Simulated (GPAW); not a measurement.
# Core-hole calculation of the Li K edge in Li2Se (Fm-3m), part 2 of 2

Aim: the near-edge shape at the Li K edge of Li2Se (Fm-3m), and what the core hole does to it.

GPAW 26.7.0; X-ray absorption from dipole matrix elements to empty bands, plane-wave PAW LDA.

So far. Step 2 (Ground state of the crystal): The mesh shows a gap of 2.94 eV, so the hole is first treated in a charged cell, without the excited electron. Step 3 (Spectrum without a core hole, Li atom 2): Main maxima below 24 eV (height): 1.5 eV (0.51), 3.1 eV (1.34), 4.6 eV (2.24), 9.4 eV (1.82), 12.1 eV (1.91) and 21.2 eV (1.00). A K edge sees empty p states on the absorber.

## 5. Spectrum with FCH, Li atom 2

The holes are 7.4 Å apart. In GPAW the data set carries the hole's charge, so charge=0 means a charged cell and charge=-1 a neutral one. The excited electron is left out and a uniform background balances the charge. After the field has converged, empty bands are computed with the density fixed and the dipole matrix elements are summed.

File xas.py:

```python
import numpy as np
from ase import Atoms
from ase.parallel import parprint, paropen
from gpaw import GPAW, PW, FermiDirac, Mixer, MixerDif, setup_paths
from gpaw.test import gen
setup_paths.insert(0, '.')
gen('Li', name='fch1s', xcname='LDA', corehole=(1, 0, 1), write_xml=True)
from gpaw.mpi import world
world.barrier()

atoms = Atoms('Se6Li12',
    cell=[[3.0025, 6.005, 3.0025],
     [6.005, -3.0025, -3.0025],
     [3.0025, 3.0025, -6.005]],
    scaled_positions=[[0, 0, 0],
     [0.5, 0.16666667, 0.16666667],
     [0, 0.33333333, 0.33333333],
     [0.5, 0.5, 0.5],
     [0, 0.66666667, 0.66666667],
     [0.5, 0.83333333, 0.83333333],
     [0.125, 0.375, 0.625],
     [0.625, 0.54166667, 0.79166667],
     [0.125, 0.70833333, 0.95833333],
     [0.625, 0.875, 0.125],
     [0.125, 0.04166667, 0.29166667],
     [0.625, 0.20833333, 0.45833333],
     [0.375, 0.125, 0.875],
     [0.875, 0.29166667, 0.04166667],
     [0.375, 0.45833333, 0.20833333],
     [0.875, 0.625, 0.375],
     [0.375, 0.79166667, 0.54166667],
     [0.875, 0.95833333, 0.70833333]],
    pbc=True)
atoms.calc = calc = GPAW(legacy_gpaw=True, mode=PW(500), xc='LDA', setups={6: 'fch1s'},
    kpts={'size': (2, 2, 2), 'gamma': True}, occupations=FermiDirac(0.02),
    charge=0, mixer=Mixer(0.1, 5, 50), maxiter=150,
    convergence={'density': 0.0001}, txt='scf.txt')
energy = atoms.get_potential_energy() + calc.get_reference_energy()
ef = calc.get_fermi_level()
out = dict(energy=energy, fermi=ef, forces=atoms.get_forces().tolist())
parprint(f'all-electron energy {energy:.4f} eV, Fermi level {ef:.4f} eV')
ev = np.array([[calc.get_eigenvalues(k, s) for k in range(len(calc.get_ibz_k_points()))] for s in range(calc.get_number_of_spins())])
out['homo'], out['lumo'], out['counts'] = ev[ev < ef].max(), ev[ev > ef].min(), sorted(set((ev < ef).sum((0, 2)).tolist()))
out['filled'] = (ev[:, 0] < ef).sum(1).tolist()

from ase.units import Ha
from gpaw.xas import dipole_matrix_elements
nb = int(calc.get_number_of_electrons() / 2) + 196
top, nb = nb, nb + 8 + nb // 12
nscf = calc.fixed_density(kpts={'size': (2, 3, 3), 'gamma': True}, nbands=nb,
    convergence={'bands': top, 'eigenstates': 1e-5}, maxiter=60, txt='nscf.txt')
cell = atoms.cell.array
ops = [cell.T @ U.T @ np.linalg.inv(cell.T) for U in nscf.wfs.kd.symmetry.op_scc]
filled = [24]  # bands filled in the ground state, by spin
E = np.arange(-6, 34, 0.1)
fwhm = np.interp(E, [4, 25], [0.9, 3.5])
Y, X, zero, highest = 0, 0, 1e9, 1e9
for spin in range(nscf.get_number_of_spins()):
    wfs = nscf.wfs
    A = dipole_matrix_elements(wfs.setups[6])
    eps = np.zeros((wfs.kd.nibzkpts, nb))
    d = np.zeros((3, A.shape[1], wfs.kd.nibzkpts, nb), complex)
    for kpt in wfs.kpt_u:
        if kpt.s == spin and 6 in kpt.P_ani:
            eps[kpt.k] = kpt.eps_n * Ha
            d[:, :, kpt.k] = (kpt.weight * wfs.nspins / 2) ** 0.5 * np.inner(A, kpt.P_ani[6])
    world.sum(eps)
    world.sum(d)
    T = np.einsum('amkn,bmkn->abkn', d, d.conj()).real
    T = sum(np.einsum('ai,ijkn,bj->abkn', R, T, R) for R in ops) / len(ops)
    empty = np.ones_like(eps, bool) & (np.arange(nb) >= filled[spin])
    zero, highest = min(zero, eps[empty].min()), min(highest, eps[:, top - 1].min())
    lines = [(eps, T, empty)] if spin == 0 else lines + [(eps, T, empty)]
for eps, T, empty in lines:
    f = np.einsum('aakn->akn', T).reshape(3, -1)
    x = eps.ravel() - zero
    w = np.interp(x, E, fwhm) / 2.35482
    g = np.exp(-0.5 * ((E[:, None] - x) / w) ** 2) / (w * (2 * np.pi) ** 0.5)
    Y = Y + (f * empty.ravel()) @ g.T
    X = X + (f * ~empty.ravel()) @ g.T
out.update(E=E.round(2).tolist(), xas=Y.tolist(), xes=X.tolist(), zero=zero, valid=highest - zero, nk=len(eps), nb=nb)
for i in range(0, len(E), 10):
    parprint(f'{E[i]:7.2f}', *(f'{v:10.3e}' for v in Y[:, i]))
import json
with paropen('out.json', 'w') as f:
    json.dump(out, f)
```

Started as:

```bash
$ OMP_NUM_THREADS=1 mpirun -n 4 gpaw python xas.py
```

Numbers of over 12 decimals in the logs are rounded to 6 here.

The program printed:

```text
Input parameters:
  convergence: {density: 0.0001}
  kpts: {gamma: True,
         size: (2, 2, 2)}
  maxiter: 150
  mixer: {backend: pulay,
          beta: 0.1,
          method: separate,
          nmaxold: 5,
          weight: 50}
  mode: {ecut: 500.0,
         name: pw}
  occupations: {fixmagmom: False,
                name: fermi-dirac,
                width: 0.02}
  setups: {6: fch1s}

Initialize ...

[... PAW data sets ...]

Reference energy: -398430.958795  # eV

Spin-paired calculation

[... convergence settings ...]
Symmetries present (total): 2
  [... symmetry matrices ...]

8 k-points: 2 x 2 x 2 Monkhorst-Pack grid + [1/4,1/4,1/4]
6 k-points in the irreducible part of the Brillouin zone
       k-points in crystal coordinates                weights
   0:     0.00000000    0.00000000    0.00000000          1/8
   1:     0.00000000    0.50000000    0.00000000          2/8
   2:     0.00000000    0.50000000    0.50000000          1/8
   3:     0.50000000    0.00000000    0.00000000          1/8
   4:     0.50000000    0.50000000    0.00000000          2/8
   5:     0.50000000    0.50000000    0.50000000          1/8

Wave functions: Plane wave expansion
  Cutoff energy: 500.000 eV
  Number of coefficients (min, max): 8222, 8267
  Pulay-stress correction: 0.000000 eV/Ang^3 (de/decut=0.000000)
  Using FFTW library
  Wavefunction extrapolation:
    Improved wavefunction reuse through dual PAW basis

Occupation numbers: Fermi-Dirac:
  width: 0.0200  # eV

Eigensolver
   Davidson(niter=2)

Densities:
  Coarse grid: 40*40*40 grid
  Fine grid: 80*80*80 grid
  Total Charge: 1.000000

Density mixing:
  Method: separate
  Backend: pulay
  Linear mixing parameter: 0.1
  old densities: 5
  Width of damping distribution: 1.1
  Damping of long wavelength oscillations: 50

[... Hamiltonian set-up ...]
Number of atoms: 18
Number of atomic orbitals: 72
Number of bands in calculation: 33
Number of valence electrons: 48
Bands to converge: occupied

... initialized

Initializing position-dependent things.

Density initialized from atomic densities
Creating initial wave functions:
  33 bands from LCAO basis set

                     Li

                Se
                     Li     Li
       Se
            Li     Li      Li
                        Se
                     Li     Li      Li
               Se
                   Li      Li
                               Se

                      Se   Li

Atomic positions and initial magnetic moments

Positions:
   0 Se     0.000000    0.000000    0.000000    ( 0.0000,  0.0000,  0.0000)
   1 Se     3.002500    3.002500   -0.000000    ( 0.0000,  0.0000,  0.0000)
   2 Se     3.002500   -0.000000   -3.002500    ( 0.0000,  0.0000,  0.0000)
   3 Se     6.005000    3.002500   -3.002500    ( 0.0000,  0.0000,  0.0000)
   4 Se     6.005000   -0.000000   -6.005000    ( 0.0000,  0.0000,  0.0000)
   5 Se     9.007500    3.002500   -6.005000    ( 0.0000,  0.0000,  0.0000)
   6 Li     4.503750    1.501250   -4.503750    ( 0.0000,  0.0000,  0.0000)
[...]
15 Li     7.506250    4.503750   -1.501250    ( 0.0000,  0.0000,  0.0000)
  16 Li     7.506250    1.501250   -4.503750    ( 0.0000,  0.0000,  0.0000)
  17 Li    10.508750    4.503750   -4.503750    ( 0.0000,  0.0000,  0.0000)

Unit cell:
           periodic     x           y           z      points  spacing
  1. axis:    yes    3.002500    6.005000    3.002500    40     0.1733
  2. axis:    yes    6.005000   -3.002500   -3.002500    40     0.1523
  3. axis:    yes    3.002500    3.002500   -6.005000    40     0.1523

  Lengths:   7.354593   7.354593   7.354593
  Angles:   60.000000  80.405932  99.594068

Effective grid spacing dv^(1/3) = 0.1719

iter:   1   -87.614379
iter:   2   -86.388116   -2.00  -0.89
iter:   3   -85.433049   -1.87  -0.98
iter:   4   -85.367864   -2.91  -1.20
iter:   5   -85.349060   -2.83  -1.41
iter:   6   -85.338423   -3.18  -2.03
iter:   7   -85.337621c  -3.80  -2.51
iter:   8   -85.337583c  -4.14  -2.74
iter:   9   -85.337405c  -4.50  -2.85
iter:  10   -85.337392c  -5.07  -3.21
iter:  11   -85.337384c  -5.45  -3.35
iter:  12   -85.337390c  -5.71  -3.50
iter:  13   -85.337386c  -6.09  -3.63
iter:  14   -85.337384c  -6.53  -3.75
iter:  15   -85.337383c  -6.87  -3.86
iter:  16   -85.337381c  -7.14  -3.95
iter:  17   -85.337381c  -7.76c -4.53c

Converged after 17 iterations.

Dipole moment: (-0.323373, -0.689331, -0.323373) |e|*Ang

Energy contributions relative to reference atoms: (reference = -398430.958795)

Kinetic:        +66.919881
Potential:      -82.163838
External:        +0.000000
XC:             -69.929335
Entropy (-ST):   -0.000000
Local:           -0.164090
SIC:             +0.000000
--------------------------
Free energy:    -85.337381
Extrapolated:   -85.337381

Showing only first 2 kpts
 Kpt  Band  Eigenvalues  Occupancy
  0    22      1.67171    2.00000
  0    23      1.67532    2.00000
  0    24      4.36693    0.00000
  0    25      5.29301    0.00000

  1    22      1.08917    2.00000
  1    23      1.33676    2.00000
  1    24      5.13111    0.00000
[...]
Fermi level: 2.67110

Gap: 2.475 eV
Transition (v -> c):
  (s=0, k=0, n=23, [0.00, 0.00, 0.00]) -> (s=0, k=2, n=24, [0.00, 0.50, 0.50])
Direct/indirect transitions are different
Direct gap: 2.659 eV
Transition at: (s=0, k=2, n=23, [0.00, 0.50, 0.50])

Forces in eV/Ang:
  0 Se    0.65995   -0.67549    0.65995
  1 Se    0.03190    0.02990    0.00114
  2 Se    0.71162    0.64720   -0.75658
  3 Se   -0.67990   -0.68651   -0.67990
  4 Se   -0.75658    0.64720    0.71162
  5 Se    0.00114    0.02990    0.03190
  6 Li    0.05502    0.03493    0.05502
[...]
15 Li   -0.02710    0.07183   -0.02710
 16 Li    0.18714    0.02256    0.02949
 17 Li   -0.05493   -0.16386   -0.16164
Scalar-relativistic atomic LDA calculation for Li (Lithium, Z=3)
Core hole in 1s state (1s occupation: 1.0)
300 radial gridpoints.
|------------------------------------------------|
|------------------------------------------------|
[... the atom generator's iteration count ...]

Energy contributions:
-------------------------
Kinetic:       +4.802428
XC:            -0.868730
Potential:     -8.792701
-------------------------
Total:         -4.859003

state      eigenvalue         ekin         rmax
-----------------------------------------------
1s^1.0 :    -3.111117     4.172383        0.342
2s^1.0 :    -0.451969     0.630045        2.146
2p^0.0 :    -0.373048     0.566752        1.896
-----------------------------------------------
(units: Bohr and Hartree)

Generating PAW setup
Kinetic energy of the core from tauc = 4.172937
Cutoffs:
rc(s)=2.000
rc(p)=2.000
rc(d)=2.000
rc(vbar)=1.800
rc(comp)=2.000
rc(nct)=2.000

Kinetic energy of the core states: 4.172383
Charge: 1.0
Core electrons: 1.0
Valence electrons: 1.0
Pseudo-core charge: 0.040575
Shape function alpha=2.500
Pseudo-electron charge 1.068451
state    eigenvalue         norm
--------------------------------
2s(1) :    -0.451969     1.027876
*s    :     0.548031
2p(0) :    -0.373048     0.945113
*p    :     0.626952
*d    :     0.000000
--------------------------------

Diagonalizing with gridspacing h=0.050

state   all-electron     PAW
-------------------------------
2s:      -0.451969    -0.451984
2p:      -0.373048    -0.373160
*d:                   -0.093511
*f:                   -0.020693
-------------------------------
all-electron energy -398516.2962 eV, Fermi level 2.6711 eV
[...]
31.00  1.308e-03  1.297e-03  1.308e-03
  32.00  1.244e-03  1.254e-03  1.244e-03
  33.00  1.125e-03  1.148e-03  1.125e-03
```

Elapsed: 2 min, on 4 MPI ranks of Arm Neoverse V2, shared host; peak memory 0.5 GiB; 7.9 min of CPU time.

The Li K spectrum, Li atom 2, full core hole (charged cell) (energy from the lowest empty level; intensity scaled to a mean of 1 over the first 20 eV):

```csv
E (eV),intensity
-2.0,0.00
-1.5,0.00
-1.0,0.00
-0.5,0.09
0.0,0.46
0.5,1.26
1.0,3.00
1.5,3.16
2.0,2.15
2.5,2.20
3.0,1.62
3.5,0.88
4.0,0.76
4.5,0.86
5.0,1.00
5.5,0.99
6.0,1.00
6.5,1.09
7.0,1.15
7.5,1.24
8.0,1.33
8.5,1.45
9.0,1.53
9.5,1.43
10.0,1.16
10.5,0.89
11.0,0.72
11.5,0.59
12.0,0.47
12.5,0.37
13.0,0.33
13.5,0.33
14.0,0.35
14.5,0.37
15.0,0.39
15.5,0.42
16.0,0.46
16.5,0.52
17.0,0.58
17.5,0.62
18.0,0.65
18.5,0.66
19.0,0.66
19.5,0.66
20.0,0.66
20.5,0.67
21.0,0.67
21.5,0.67
22.0,0.65
22.5,0.62
23.0,0.57
23.5,0.52
24.0,0.47
24.5,0.44
25.0,0.41
25.5,0.40
26.0,0.40
26.5,0.40
27.0,0.40
27.5,0.41
28.0,0.41
28.5,0.41
29.0,0.42
29.5,0.42
30.0,0.43
30.5,0.43
31.0,0.43
31.5,0.42
32.0,0.41
```

Main maxima below 24 eV (height): 1.3 eV (3.45), 2.5 eV (2.20), 9.0 eV (1.53) and 21.1 eV (0.67). 

The hole costs E(hole) − E(ground) = 54.47 eV, and the lowest empty level of the hole cell on the spectrum's mesh lies at 4.37 eV, which puts the zero at 58.84 eV. One term is added: -3.34 eV, since the hole is spin-paired here and a spin-polarised one costs that much less in the free atom (computed apart). The photon energy is then 55.50 eV. The tabulated edge of the element is 54.7 eV. The functional and the charged cell's background leave an error in such absolute values: in the free atom LDA prices this hole 1.0 eV below PBE (computed apart), and PBE is itself good to a few eV.

## 6. Excitation energy, Li atom 2

With the excited electron kept in the cell the system stays neutral, and the energy difference is an excitation energy by itself. In a small cell that electron takes up a good share of the lowest empty band, or all of one, which shifts the value from the true onset.

Changed against the first core-hole run: core hole to XCH, with the smearing that suits a partly filled band.

File scf.py:

```python
import numpy as np
from ase import Atoms
from ase.parallel import parprint, paropen
from gpaw import GPAW, PW, FermiDirac, Mixer, MixerDif, setup_paths
from gpaw.test import gen
setup_paths.insert(0, '.')
gen('Li', name='fch1s', xcname='LDA', corehole=(1, 0, 1), write_xml=True)
from gpaw.mpi import world
world.barrier()

atoms = Atoms('Se6Li12',
    cell=[[3.0025, 6.005, 3.0025],
     [6.005, -3.0025, -3.0025],
     [3.0025, 3.0025, -6.005]],
    scaled_positions=[[0, 0, 0],
     [0.5, 0.16666667, 0.16666667],
     [0, 0.33333333, 0.33333333],
     [0.5, 0.5, 0.5],
     [0, 0.66666667, 0.66666667],
     [0.5, 0.83333333, 0.83333333],
     [0.125, 0.375, 0.625],
     [0.625, 0.54166667, 0.79166667],
     [0.125, 0.70833333, 0.95833333],
     [0.625, 0.875, 0.125],
     [0.125, 0.04166667, 0.29166667],
     [0.625, 0.20833333, 0.45833333],
     [0.375, 0.125, 0.875],
     [0.875, 0.29166667, 0.04166667],
     [0.375, 0.45833333, 0.20833333],
     [0.875, 0.625, 0.375],
     [0.375, 0.79166667, 0.54166667],
     [0.875, 0.95833333, 0.70833333]],
    pbc=True)
atoms.calc = calc = GPAW(legacy_gpaw=True, mode=PW(500), xc='LDA', setups={6: 'fch1s'},
    kpts={'size': (2, 2, 2), 'gamma': True}, occupations=FermiDirac(0.04),
    charge=-1, mixer=Mixer(0.1, 5, 50), maxiter=150,
    convergence={'density': 0.0001}, txt='scf.txt')
energy = atoms.get_potential_energy() + calc.get_reference_energy()
ef = calc.get_fermi_level()
out = dict(energy=energy, fermi=ef, forces=atoms.get_forces().tolist())
parprint(f'all-electron energy {energy:.4f} eV, Fermi level {ef:.4f} eV')
ev = np.array([[calc.get_eigenvalues(k, s) for k in range(len(calc.get_ibz_k_points()))] for s in range(calc.get_number_of_spins())])
out['homo'], out['lumo'], out['counts'] = ev[ev < ef].max(), ev[ev > ef].min(), sorted(set((ev < ef).sum((0, 2)).tolist()))
out['filled'] = (ev[:, 0] < ef).sum(1).tolist()
import json
with paropen('out.json', 'w') as f:
    json.dump(out, f)
```

Started as:

```bash
$ OMP_NUM_THREADS=1 mpirun -n 4 gpaw python scf.py
```

The program printed:

```text
Input parameters:
  charge: -1
  convergence: {density: 0.0001}
  kpts: {gamma: True,
         size: (2, 2, 2)}
  maxiter: 150
  mixer: {backend: pulay,
          beta: 0.1,
          method: separate,
          nmaxold: 5,
          weight: 50}
  mode: {ecut: 500.0,
         name: pw}
  occupations: {fixmagmom: False,
                name: fermi-dirac,
                width: 0.04}
  setups: {6: fch1s}

Initialize ...

[...]
2s(1) :    -0.451969     1.027876
*s    :     0.548031
2p(0) :    -0.373048     0.945113
*p    :     0.626952
*d    :     0.000000
--------------------------------

Diagonalizing with gridspacing h=0.050

state   all-electron     PAW
-------------------------------
2s:      -0.451969    -0.451984
2p:      -0.373048    -0.373160
*d:                   -0.093511
*f:                   -0.020693
-------------------------------
all-electron energy -398512.1141 eV, Fermi level 4.6750 eV
[key lines of the parts left out:]
Converged after 17 iterations.
Dipole moment: (-0.320995, -0.668254, -0.320995) |e|*Ang
Free energy:    -81.155285
Fermi level: 4.67497
```

Wall time 13 s (4 MPI ranks); peak memory 0.28 GiB; 50 s of CPU time.

The total-energy difference is 58.66 eV. With the free-atom term of -3.34 eV for this edge, the photon energy is 55.32 eV.

## 7. What the core hole does

Both curves are counted from their own zero, so only the shift of weight within the empty states shows.

```csv
E (eV),no hole,FCH
-2.0,0.00,0.00
-1.0,0.00,0.00
0.0,0.05,0.46
1.0,0.27,3.00
2.0,0.37,2.15
3.0,1.29,1.62
4.0,1.24,0.76
5.0,1.57,1.00
6.0,0.29,1.00
7.0,0.44,1.15
8.0,1.30,1.33
9.0,1.81,1.53
10.0,1.77,1.16
11.0,1.60,0.72
12.0,1.90,0.47
13.0,1.46,0.33
14.0,1.02,0.35
15.0,0.78,0.39
16.0,0.52,0.46
17.0,0.54,0.58
18.0,0.60,0.65
19.0,0.67,0.66
20.0,0.86,0.66
21.0,1.00,0.67
22.0,0.95,0.65
23.0,0.81,0.57
24.0,0.69,0.47
25.0,0.63,0.41
26.0,0.61,0.40
27.0,0.57,0.40
28.0,0.51,0.41
29.0,0.48,0.42
30.0,0.48,0.43
31.0,0.50,0.43
```

With each curve scaled to its own mean, the area from −2 to 6 eV with the hole is 9.5 against 5.0, and the centre of weight from −1 to 20 eV moves by -2.8 eV: the hole pulls the absorber's empty states down.

## 8. Runs not followed above

These runs aren't followed: redraws of a spectrum that repeat one shown, runs with a planted fault or a state judged unsound, or a program's part that gave no sound spectrum.

| program | step | status | elapsed |
| --- | --- | --- | --- |
| GPAW | spectrum with FCH | converged | 2 min |

## 9. Summary of results

| Quantity | Value |
| --- | --- |
| absorber and edge | Li K, atom 2 of the ground-state input (counted from 1) |
| surroundings | 4 Se at 2.60 Å (tetrahedral, site symmetry -43m) |
| highest intensity below 16 eV | 1.3 eV above the zero, height 3.45 |
| photon energy of the zero, with the added terms | 55.5 eV (raw 58.8 eV; LDA puts this hole about 1 eV below PBE, itself good to a few eV) |

The Li K edge of atom 2, with 4 Se at 2.60 Å (tetrahedral, site symmetry -43m), has its highest intensity of the first 16 eV at 1.3 eV above the zero, near 57 eV in photon energy (LDA puts this hole about 1 eV below PBE, itself good to a few eV), 3.4 times the mean level of the first 20 eV (Gaussian full width 0.9 eV up to 4 eV, rising linearly to 3.5 eV at 25 eV). With each curve scaled to its own mean, the area from −2 to 6 eV with the hole is 9.5 against 5.0, and the centre of weight from −1 to 20 eV moves by -2.8 eV: the hole pulls the absorber's empty states down. The neutral-cell energy lies -0.2 eV from the charged-cell zero, a gap made of the charged-cell error and of where the added electron settles. The mesh is coarse (0.45 Å⁻¹ between points), so small maxima may be mesh ripples. The structure is a published determination, not relaxed.

[Banner, clock and machine lines of the logs are left out without a mark of their own.]

[Logs are printed without paths, hosts, clocks, repeated set-up lines and the standing remarks that a program may print on its own settings, such as how far it seeks lower states.]

[Hosts, paths, dates, database ids (printed as entryN), source tags and the programs' standing remarks are cut or masked in the printed files.]

[Lists of maxima count a maximum above −3 eV only where it reaches 4 % of the highest in the window and stands out from its surroundings by 2 % of it (1.5 % where it reaches 55 %); shoulders and weaker maxima are passed over, and of the rest the first, up to two pre-edge ones and the few strongest are named.]
